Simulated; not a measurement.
## Si2Ni (Fm-3m): energy less the reference against volume, fitted and tested on a withheld row

System: Si2Ni (Fm-3m), 2 Si and 1 Ni in the cell. From the study “Phonons of Si2Ni (Fm-3m) against volume”.

Method: DFT LDA, scalar-relativistic, plane waves, PAW; PAW set soft_1. Settings shared by all rows: cutoff 420 eV. The runs are without spin polarisation, although Ni often carries a moment. The PAW files were made for PBE; the program adapts parts of them to the functional of the run, but their partial waves stay those of PBE, an approximation that was not tested in this session. Only the zone centre was solved, so an instability at another wavevector cannot show here.

Each row is one cell with its response, relaxed at fixed volume as far as symmetry leaves anything free; energies are extrapolated to zero smearing, and E0 is that at rest; shape and atoms are relaxed in each cell where symmetry leaves them free; all runs use 16×16×16 k points and Methfessel-Paxton smearing of 0.2 eV.

Results; the value marked ? is withheld:

```csv
volume (Å³/atom),energy less the reference (meV/atom)
11.482,80.93
11.737,49.62
11.993,26.77
12.248,11.43
12.503,?
12.63,0.67
12.758,0.00
13.013,2.60
13.268,9.96
13.524,21.54
```

Q: Fit the rows given and predict the energy less the reference at volume = 12.503 Å³/atom.

**Law.** Energy against volume follows the Birch–Murnaghan form, which is a polynomial in the Eulerian strain: third order, a cubic in t = (V/12.63)^(−2/3) − 1. In symbols, E = c0 + c1 t + c2 t² + c3 t³, with energy less the reference in meV/atom.

**Fit.** Least squares on 9 rows gives c0 = 0.68097, c1 = 200.895, c2 = 15244.5 and c3 = 5215.9.

```csv
volume (Å³/atom),t,computed,fit,computed − fit
11.482,0.065591,80.93,80.914,0.016
11.737,0.0501,49.62,49.666,-0.046
11.993,0.035103,26.77,26.744,0.026
12.248,0.020686,11.43,11.406,0.024
12.63,0,0.67,0.681,-0.011
12.758,-0.0066998,0.00,0.018,-0.018
13.013,-0.019719,2.60,2.607,-0.007
13.268,-0.03232,9.96,9.936,0.024
13.524,-0.04457,21.54,21.548,-0.008
```

The slope vanishes at t = -0.006612, so the minimum lies at V = 12.63 × (1 + t)^(−3/2) = 12.76 Å³/atom. There B = V d²E/dV² = (4/9)(1 + t)² (d²E/dt²) / V = 167 GPa.

**Prediction.** At volume = 12.503 Å³/atom, t = 0.0067603, so the law predicts 2.737 meV/atom. The computed value is 2.74 meV/atom, within one unit of its last digit of the prediction. The row lies between fitted rows, so this is an interpolation. The miss is of the size of the rounding of the printed values.

Wall times in the study that this comes from, which may hold more runs than are used here (LDA, Si2Ni, 3 atoms, cutoff 420 eV), all on 4 threads of AMD EPYC 9B45 (Zen 5), shared host:

| run | k-mesh | runs | wall time |
| --- | --- | --- | --- |
| cell relaxation | 14×14×14 | 1 | 2.3 s |
| cell relaxation | 16×16×16 | 1 | 2.2 s |
| DFPT phonons | 16×16×16 | 10 | 6.9 to 7.5 s each |
| SCF | 16×16×16 | 9 | 0.62 to 0.73 s each |

[Logs are printed without paths, hosts, clocks, repeated set-up lines and the standing remarks that a program may print on its own settings, such as how far it seeks lower states.]

[Hosts, paths, dates, database ids (printed as entryN), source tags and the programs' standing remarks are cut or masked in the printed files.]
